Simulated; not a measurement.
## CuBiPbS3 (Aikinite): the dielectric response by several routes

How strongly does CuBiPbS3 (Aikinite) screen? Routes: perturbation theory, a sum over states and the RPA step of G0W0.

Method: linear response on LDA, plane waves, PAW.

In doubt: the program warns that the response may not be converged on this k-mesh (step 2), which bears on dielectric and field responses.

### 1. Set-up

The structure is orthorhombic, space group Pnma (No. 62). The conventional cell has a = 11.638 Å, b = 4.039 Å, c = 11.319 Å, α = 90.00°, β = 90.00°, γ = 90.00°. Cu has 4 S at 2.31 to 2.40 Å nearest. Nearest to Bi lie 6 S at 2.66 to 3.16 Å. Nearest to Pb lie 7 S at 2.89 to 3.26 Å and 2 Cu at 3.29 Å. Nearest to S lie 2 Cu at 2.35 Å and 1 Bi at 2.66 Å and 2 Pb at 2.99 Å. Nearest to S lie 1 Cu at 2.31 Å and 3 Pb at 2.89 to 2.99 Å and 2 Bi at 2.95 Å. Nearest to S lie 1 Cu at 2.40 Å and 3 Bi at 2.76 to 3.16 Å and 2 Pb at 3.26 Å. Farther neighbours and most contacts between anions are not listed.

The cell and positions come from the Crystallography Open Database and are kept as given unless a step says otherwise. Spin-orbit coupling is left out unless a step names it. The default PAW set here is soft_2. Its files were made with PBE.

### 2. Response to a homogeneous field

ε∞ sets how strongly the crystal screens. Perturbation theory gives it with local fields and without a sum over empty bands.

This step: dielectric response by perturbation theory, LDA, plane waves, PAW.

Contents of input.yaml:

```yaml
crystal:
  lattice:
    - [11.638, 0.0, 0.0]
    - [0.0, 4.039, 0.0]
    - [0.0, 0.0, 11.319]
  atoms:
    - { symbol: Cu, position: [0.2338, 0.25, 0.2085] }
    - { symbol: Cu, position: [0.2662, 0.75, 0.7085] }
    - { symbol: Cu, position: [0.7338, 0.25, 0.2915] }
    - { symbol: Cu, position: [0.7662, 0.75, 0.7915] }
    - { symbol: Bi, position: [0.0189, 0.25, 0.6827] }
    - { symbol: Bi, position: [0.4811, 0.75, 0.1827] }
    - { symbol: Bi, position: [0.5189, 0.25, 0.8173] }
    - { symbol: Bi, position: [0.9811, 0.75, 0.3173] }
    - { symbol: Pb, position: [0.8329, 0.25, 0.0105] }
    - { symbol: Pb, position: [0.6671, 0.75, 0.5105] }
    - { symbol: Pb, position: [0.3329, 0.25, 0.4895] }
    - { symbol: Pb, position: [0.1671, 0.75, 0.9895] }
    - { symbol: S, position: [0.716, 0.25, 0.6986] }
    - { symbol: S, position: [0.784, 0.75, 0.1986] }
    - { symbol: S, position: [0.216, 0.25, 0.8014] }
    - { symbol: S, position: [0.284, 0.75, 0.3014] }
    - { symbol: S, position: [0.0467, 0.25, 0.14] }
    - { symbol: S, position: [0.4533, 0.75, 0.64] }
    - { symbol: S, position: [0.5467, 0.25, 0.36] }
    - { symbol: S, position: [0.9533, 0.75, 0.86] }
    - { symbol: S, position: [0.3775, 0.25, 0.0559] }
    - { symbol: S, position: [0.1225, 0.75, 0.5559] }
    - { symbol: S, position: [0.8775, 0.25, 0.4441] }
    - { symbol: S, position: [0.6225, 0.75, 0.9441] }
kpoints:
  mp_grid: { grid: [2, 6, 2] }
hamiltonian:
  xc: lda
scf:
  occupations: { method: fixed }
dielectric: {}
```

On the command line:

```console
$ dft run input.yaml --threads 32 --pin off --max-ram 129024MiB --backend cuda --events-out ev --progress --plain --runs-dir out --devices 1 --max-vram 157GiB  # rebuilt from the run's record
```

Numbers of over 12 decimals in the logs are rounded to 6 here.

Log:

```text
GPUs: using 1 of 1 available (devices: 1).
Engine: dft, aarch64-unknown-linux-gnu
Pseudopotentials: kind: paw
Pseudopotential: Cu, paw, valence charge 19, recommended cutoff 420 eV (normal), Cu.paw
Pseudopotential: Bi, paw, valence charge 15, recommended cutoff 420 eV (normal), Bi.paw
Pseudopotential: Pb, paw, valence charge 14, recommended cutoff 420 eV (normal), Pb.paw
Pseudopotential: S, paw, valence charge 6, recommended cutoff 420 eV (normal), S.paw
Functional definition: SPW92
  exchange = slater_x
  correlation = pw_c
[...]
Crystal: 24 atoms, lattice volume = 532.060 Å³
Basis set: ecut = 420 eV, 10407 PW (Γ), exchange–correlation on 160×60×160 points (8 copies of the dense FFT grid, shifted against one another)
Bands: 159, of which v1, the nominal top of the filled ones, is band 132 counted from 1 (131 counted from 0)
Symmetry: 8 space group operations
k-points: 16 of 24 (irreducible under 1 space group operation, time reversal used)
Non-local potential: Cu, projectors of the file, l = 0: 3, l = 1: 2, l = 2: 3, l = 3: 1
Non-local potential: Bi, projectors of the file, l = 0: 2, l = 1: 2, l = 2: 2, l = 3: 2
Non-local potential: Pb, projectors of the file, l = 0: 2, l = 1: 2, l = 2: 2, l = 3: 2
Non-local potential: S, projectors of the file, l = 0: 2, l = 1: 2, l = 2: 2
PAW form: soft (Blöchl's): semilocal exchange-correlation on the pseudo side does not see the compensation charge
PAW frozen core: Cu, regenerated for the run's functional, and the local potential with it (the file was generated under x = pbe(κ = 0.804, μ = 0.219515), c = pbe(β = 0.066725))
PAW frozen core: Bi, regenerated for the run's functional, and the local potential with it (the file was generated under x = pbe(κ = 0.804, μ = 0.219515), c = pbe(β = 0.066725))
PAW frozen core: Pb, regenerated for the run's functional, and the local potential with it (the file was generated under x = pbe(κ = 0.804, μ = 0.219515), c = pbe(β = 0.066725))
PAW frozen core: S, regenerated for the run's functional, and the local potential with it (the file was generated under x = pbe(κ = 0.804, μ = 0.219515), c = pbe(β = 0.066725))
PAW one-centre angular grid: Cu, 590 points (default); XC on 64 Gauss nodes
PAW one-centre angular grid: Bi, 590 points (default); XC on 64 Gauss nodes
PAW one-centre angular grid: Pb, 590 points (default); XC on 64 Gauss nodes
[...]
Initial density: superposition of atomic densities (neutral atoms: chi_scale 0, normalization atom), corrected by the library's trained network
Initial wavefunctions: pseudopotential atomic-orbital guess
[...]
Functional: x = slater, c = lda
SCF iter   1: F=—  HF=-131419.215293 eV  |F-HF|=—  |Δ(HF+E_count)|=         —  Δρ=8.71e-3  dr2=3.65e-1  ethr=1.77e-3  ⟨swp⟩=4.9  Hψ=8128  notcnv=0  defer=371
preconditioner: auto → Resta (q_TF=auto, 2.428 Å⁻¹)  ε∞=4.5  [insulator: Δε(μ)=0.610 eV  Ē_g=13.126 eV  n_scr=134 (ndim 8)  ℏωp=24.5 eV  f_vac=0.016  ε∞_Penn≈4.5]
SCF iter   2: F=—  HF=-131419.165787 eV  |F-HF|=—  |Δ(HF+E_count)|=   4.95e-2  Δρ=6.98e-3  dr2=2.16e-1  ethr=1.38e-4  ⟨swp⟩=2.0  Hψ=5019  notcnv=0  defer=389
[...]
SCF iter  12: F=-131419.117573 eV  HF=-131419.117573 eV  |F-HF|=0.00e0  |Δ(HF+E_count)|=  5.82e-11  Δρ=9.84e-8  dr2=6.62e-11  ethr=1.00e-12  ⟨swp⟩=10.6  Hψ=12504  notcnv=0
SCF 1 converged in 12 iterations: F = -131419.117573 eV  dr2 = 6.62e-11
  greatest PAW one-centre occupation: 1.000 electrons in one spin orbital (limit 2), on the Cu atom at site 3 (counted from 0), in its partial waves of l = 0
the response reads at least the filled bands of the reference SCF and the lowest empty band at each k-point, and that SCF's band table does not vouch for those bands. The notice of the band table in this run's record says why
[...]
DFPT response loops at Γ: preconditioner auto → Resta (q_TF=auto, 2.428 Å⁻¹)  ε∞=9.4 (no band partly filled); β = 1.00, the filter's whole step (`scf.mixing.beta` (0.50) is not read by the response loops at its default; to damp them type it under 1.00, their step now; it binds the ground state too); Broyden in place of MSR1
── the response to a field inside a basis, on 6×14×6 k-points: an SCF that follows is theirs, and a resumed run solves both again ──
[...]
Bands: 133, of which v1, the nominal top of the filled ones, is band 132 counted from 1 (131 counted from 0)
k-points: 63 of 504
[...]
Eigensolver: Dense (63 Hₖ)
SCF iter   1: F=—  HF=-131418.711249 eV  |F-HF|=—  |Δ(HF+E_count)|=         —  Δρ=7.36e-4  dr2=9.14e-4  ethr=1.00e-1
preconditioner: auto → Resta (q_TF=auto, 2.428 Å⁻¹)  ε∞=5.8  [insulator: Δε(μ)=0.669 eV  Ē_g=11.135 eV  n_scr=134 (ndim 8)  ℏωp=24.5 eV  f_vac=0.015  ε∞_Penn≈5.8]
SCF iter   2: F=—  HF=-131418.711091 eV  |F-HF|=—  |Δ(HF+E_count)|=   1.58e-4  Δρ=3.80e-4  dr2=2.17e-4  ethr=3.46e-7
SCF iter   3: F=—  HF=-131418.711077 eV  |F-HF|=—  |Δ(HF+E_count)|=   1.37e-5  Δρ=1.24e-4  dr2=5.32e-5  ethr=8.22e-8
SCF iter   4: F=—  HF=-131418.711077 eV  |F-HF|=—  |Δ(HF+E_count)|=   4.76e-7  Δρ=1.18e-4  dr2=4.72e-5  ethr=2.02e-8
SCF iter   5: F=—  HF=-131418.711069 eV  |F-HF|=—  |Δ(HF+E_count)|=   7.58e-6  Δρ=3.38e-5  dr2=4.02e-6  ethr=1.79e-8
SCF iter   6: F=—  HF=-131418.711069 eV  |F-HF|=—  |Δ(HF+E_count)|=   6.39e-7  Δρ=5.48e-6  dr2=1.52e-7  ethr=1.52e-9
SCF iter   7: F=-131418.711069 eV  HF=-131418.711069 eV  |F-HF|=1.62e-8  |Δ(HF+E_count)|=   4.63e-9  Δρ=2.10e-6  dr2=2.31e-8  ethr=5.74e-11
SCF 1 converged in 7 iterations: F = -131418.711069 eV  dr2 = 2.31e-8
[...]
DFPT response loops at Γ: preconditioner auto → Resta (q_TF=auto, 2.428 Å⁻¹)  ε∞=9.5 (no band partly filled); β = 1.00, the filter's whole step (`scf.mixing.beta` (0.50) is not read by the response loops at its default; to damp them type it under 1.00, their step now; it binds the ground state too); Broyden in place of MSR1
WARN: field response: inside a basis, on 6×14×6 points, no mesh in reach settles it: take ε∞, Z* and everything formed from them with what they may err, as stated (eps_inf_uncertainty, zstar_uncertainty_e), and compare with field_mesh: kpoints on a denser kpoints.mp_grid
SCF converged after 12 iterations
Free energy (F): -131419.117573 eV
Harris-Foulkes:  -131419.117573 eV  (|F-HF|=0.00e0)
Internal energy: -131419.117573 eV  (E = F + TS)
E sigma→0 (E₀):  -131419.117573 eV
Fermi energy:    9.023970 eV
--- Per-component energies (eV) ---
  E_band       = -2491.870669
  E_kinetic    = 4841.597085
  E_local      = -36015.465635  (includes V_loc(G=0)·N_el)
  E_nonlocal   = 5641.594349
  E_hartree    = 15037.214216
  E_xc         = -2990.259988
  E_vxc        = -2626.949394  (∫ρ·V_xc dr)
  E_paw        = -95034.868992  (= ΣΔE_a)
  E_vpaw       = -4407.073473  (= ΣTr[D̂ρ^β])
  E_aug_tail   = -0.001071  (compensation charges beyond the density's cutoff)
  E_ewald      = -22902.234155
  E_core_change = 3.306617  (= ΣΔE_core)
  E_smearing   = -0.000000  (= −TS)
  E_closure    = -0.000000  (closes the sum)
  Σ components = -131419.117573   (vs F -131419.117573, Δ=0.00e0)
--- Band table (eV; the first three rows and the last of 16) ---
[... rows of the band table ...]
--- Dielectric response (ions clamped): 3 representative field directions + reference, inside a basis on a mesh of 504 k-points (Σ response iterations 21) ---
  ε∞ (high-frequency dielectric tensor):
       15.629893     0.000000     0.000000
        0.000000    18.266400     0.000000
        0.000000     0.000000    17.508252
  Born effective charges Z* (e; rows j = field, columns β = displacement):
    site 0:
         1.30942    0.00000   -0.08437
         0.00000    1.08962    0.00000
         0.16082   -0.00000    0.42235
    site 1:
         1.30942    0.00000    0.08437
        -0.00000    1.08962    0.00000
        -0.16082   -0.00000    0.42235
    site 2:
         1.30942    0.00000    0.08437
         0.00000    1.08962    0.00000
        -0.16082    0.00000    0.42235
    site 3:
         1.30942    0.00000   -0.08437
        -0.00000    1.08962    0.00000
         0.16082    0.00000    0.42235
    site 4:
         3.95497   -0.00000   -0.37585
        -0.00000    6.16066    0.00000
         0.44468    0.00000    5.74358
    site 5:
         3.95497    0.00000    0.37585
         0.00000    6.16066    0.00000
        -0.44468    0.00000    5.74358
    site 6:
         3.95497   -0.00000    0.37585
        -0.00000    6.16066   -0.00000
        -0.44468    0.00000    5.74358
    site 7:
         3.95497    0.00000   -0.37585
         0.00000    6.16066   -0.00000
         0.44468    0.00000    5.74358
    site 8:
         3.70668   -0.00000    0.22546
         0.00000    5.09025    0.00000
         0.22739   -0.00000    5.15880
    site 9:
         3.70668    0.00000   -0.22546
         0.00000    5.09025    0.00000
        -0.22739    0.00000    5.15880
    site 10:
         3.70668   -0.00000   -0.22546
         0.00000    5.09025    0.00000
        -0.22739    0.00000    5.15880
    site 11:
         3.70668    0.00000    0.22546
        -0.00000    5.09025   -0.00000
         0.22739    0.00000    5.15880
    site 12:
        -2.97101   -0.00000    0.38746
[...]
site 13:
[...]
site 14:
[...]
site 15:
[...]
site 16:
[...]
site 17:
[...]
site 18:
[...]
site 19:
[...]
site 20:
        -2.70864    0.00000   -0.55487
         0.00000   -4.63055    0.00000
        -0.32290    0.00000   -3.81422
    site 21:
        -2.70864    0.00000    0.55487
         0.00000   -4.63055   -0.00000
         0.32290    0.00000   -3.81422
    site 22:
        -2.70864    0.00000    0.55487
         0.00000   -4.63055    0.00000
         0.32290    0.00000   -3.81422
    site 23:
        -2.70864    0.00000   -0.55487
         0.00000   -4.63055    0.00000
        -0.32290    0.00000   -3.81422
  Z* charge neutrality: 1.269e-1 e pre-enforcement
  solved inside a basis spanned on kpoints, on 6×14×6 k-points, which do not settle them: ε∞ is read to err by 3.8e-1, Z* by 1.4e-1 e (field_mesh: kpoints solves on kpoints); Z* is corrected for what the basis lacks
```

Wall time 28 s (1 × NVIDIA GB200 with 32 threads of Arm Neoverse V2, shared host); peak memory 18 GiB; 7 min of CPU time.

Reading the cycles: dr2 is the Hartree energy of the density residual (eV), the measure of convergence; HF is the Harris–Foulkes estimate of the energy, which meets the free energy F at convergence.

This step gave:

```
stated error of ε∞ : 0.38
```

One over ε∞ averages 0.06, well under the quarter of exact exchange in PBE0, which by this rule of thumb may open the gap too far.

High-frequency dielectric tensor:

```
15.63  0.00  0.00
 0.00 18.27  0.00
 0.00  0.00 17.51
```

Born effective charge (e), principal values of the symmetric part by kind of site:

| atom | atoms with these values | low | middle | high | mean |
| --- | --- | --- | --- | --- | --- |
| Cu1 | 4 | 0.42 | 1.09 | 1.31 | 0.94 |
| Bi5 | 4 | 3.95 | 5.74 | 6.16 | 5.29 |
| Pb9 | 4 | 3.67 | 5.09 | 5.19 | 4.65 |
| S13 | 4 | -3.66 | -3.23 | -2.63 | -3.17 |
| S17 | 4 | -4.58 | -4.48 | -2.91 | -3.99 |
| S21 | 4 | -4.63 | -3.97 | -2.56 | -3.72 |

In full for S13:

```
-2.97  0.00  0.39
 0.00 -3.23  0.00
 0.58  0.00 -3.31
```

### 3. Independent-particle spectrum

The independent-particle spectrum shows where the oscillator strength lies, before excitons and local fields.

This step: independent-particle optics on LDA, plane waves, PAW.

Changes to input.yaml since step 2:

```diff
@@ -36,2 +36,4 @@
   occupations: { method: fixed }
-dielectric: {}
+  n_extra_bands: 364
+output:
+  optics: { e_range: [0, 25], de: 0.1, sigma: 0.2 }
```

Log:

```text
[...]
GPUs: using 1 of 1 available (devices: 1).
[...]
device memory: the entry about to start is reckoned to put 33.7 GiB on a device that reports 182.5 GiB free (of which the cap on the GPU budget leaves the run 157.0 GiB)
GPU FFT provider: cuFFT
GPU libraries: cuBLAS 13.8.1, cuFFT 12.4.0, cuSOLVER 12.3.2
GPU matrix products: emulated (plane waves: as basis.precision tells), large ones in fixed point in workspaces of 1.00 GiB
Crystal: 24 atoms, lattice volume = 532.060 Å³
Basis set: ecut = 420 eV, 10407 PW (Γ)
Bands: 496, of which v1, the nominal top of the filled ones, is band 132 counted from 1 (131 counted from 0)
Symmetry: 8 space group operations
[...]
k-points: 16 of 24
[...]
GPU buffer pool allocated for 172800 grid points (all kernels)
GPU transforms: local potential and band sums: pruned to the plane-wave sphere, on 80×27×75
[...]
SCF iter   1: F=—  HF=-131419.216614 eV  |F-HF|=—  |Δ(HF+E_count)|=         —  Δρ=8.66e-3  dr2=3.57e-1  ethr=1.77e-3  ⟨swp⟩=4.2  Hψ=26387  notcnv=0  defer=5758
[...]
SCF iter  13: F=-131419.117551 eV  HF=-131419.117551 eV  |F-HF|=2.91e-11  |Δ(HF+E_count)|=    0.00e0  Δρ=3.91e-8  dr2=4.82e-12  ethr=1.00e-12  ⟨swp⟩=17.4  Hψ=86681  notcnv=0
SCF 1 converged in 13 iterations: F = -131419.117551 eV  dr2 = 4.82e-12
[...]
Optics k sum: 0 of 16 k-points
Optics k sum: 1 of 16 k-points
[...]
Optics k sum: 16 of 16 k-points
[...]
SCF converged after 13 iterations
Free energy (F): -131419.117551 eV
[...]
Internal energy: -131419.117551 eV  (E = F + TS)
E sigma→0 (E₀):  -131419.117551 eV
Fermi energy:    9.023970 eV
[...]
--- Band table (eV; the first three rows and the last of 16) ---
[... rows of the band table ...]
```

The job ended after 22 s (1 × NVIDIA GB200 with 32 threads; peak memory 15 GiB).

This step gave:

| Quantity | Value |
| --- | --- |
| ε∞ without local fields (xx, yy, zz) | 17.19, 19.27, 18.93 |
| electrons in the f-sum (xx, yy, zz) | 204.3, 204.2, 203.6 |
| bands in the explicit sum (the static value is completed to all bands) | 496 |

The sum gives ε∞ = 17.19, 19.27 and 18.93 without local fields.

Independent particles, no local fields, Gaussian width 0.2 eV. Table of ε₂ by photon energy; read off at these points:

| photon energy (eV) | xx | yy | zz |
| --- | --- | --- | --- |
| 0.0 | 0 | 0 | 0 |
| 1.0 | 2.09 | 1.71 | 2.42 |
| 2.0 | 15.4 | 21.8 | 20.9 |
| 2.3 | 17.8 | 28.4 | 21.7 |
| 2.6 | 18.8 | 25.2 | 21.8 |
| 3.0 | 17.8 | 20.6 | 19.6 |
| 4.0 | 14.2 | 17.0 | 16.8 |
| 5.0 | 8.58 | 6.34 | 7.70 |
| 6.0 | 5.84 | 4.86 | 4.51 |
| 7.0 | 5.11 | 4.28 | 3.45 |
| 8.0 | 3.95 | 3.38 | 3.61 |
| 9.0 | 3.93 | 3.14 | 3.00 |
| 10.0 | 2.55 | 2.44 | 2.61 |
| 11.0 | 2.02 | 1.89 | 2.04 |
| 12.0 | 1.39 | 1.44 | 1.50 |
| 13.0 | 1.06 | 0.952 | 0.959 |
| 14.0 | 0.767 | 0.752 | 0.776 |
| 15.0 | 0.609 | 0.611 | 0.651 |
| 16.0 | 0.512 | 0.518 | 0.525 |
| 17.0 | 0.408 | 0.427 | 0.411 |
| 18.0 | 0.401 | 0.417 | 0.424 |
| 19.0 | 0.416 | 0.417 | 0.458 |
| 20.0 | 0.401 | 0.389 | 0.446 |
| 21.0 | 0.328 | 0.351 | 0.326 |
| 22.0 | 0.211 | 0.197 | 0.205 |
| 23.0 | 0.192 | 0.189 | 0.183 |
| 24.0 | 0.264 | 0.234 | 0.220 |
| 25.0 | 0.365 | 0.345 | 0.362 |

[end of part 1 of 2]

[Paths, hosts, dates, memory and timing lines, banners, echoed tables and standing remarks are left out of the program output.]

[Logs are printed without paths, hosts, clocks, repeated set-up lines and the standing remarks that a program may print on its own settings, such as how far it seeks lower states.]

[Runs of the session that timed out or met a known fault of the program may be left out.]

[Cells called generated may have been cut or substituted from an entry of the Crystallography Open Database or the Materials Project.]

[Hosts, paths, dates, database ids (printed as entryN), source tags and the programs' standing remarks are cut or masked in the printed files.]
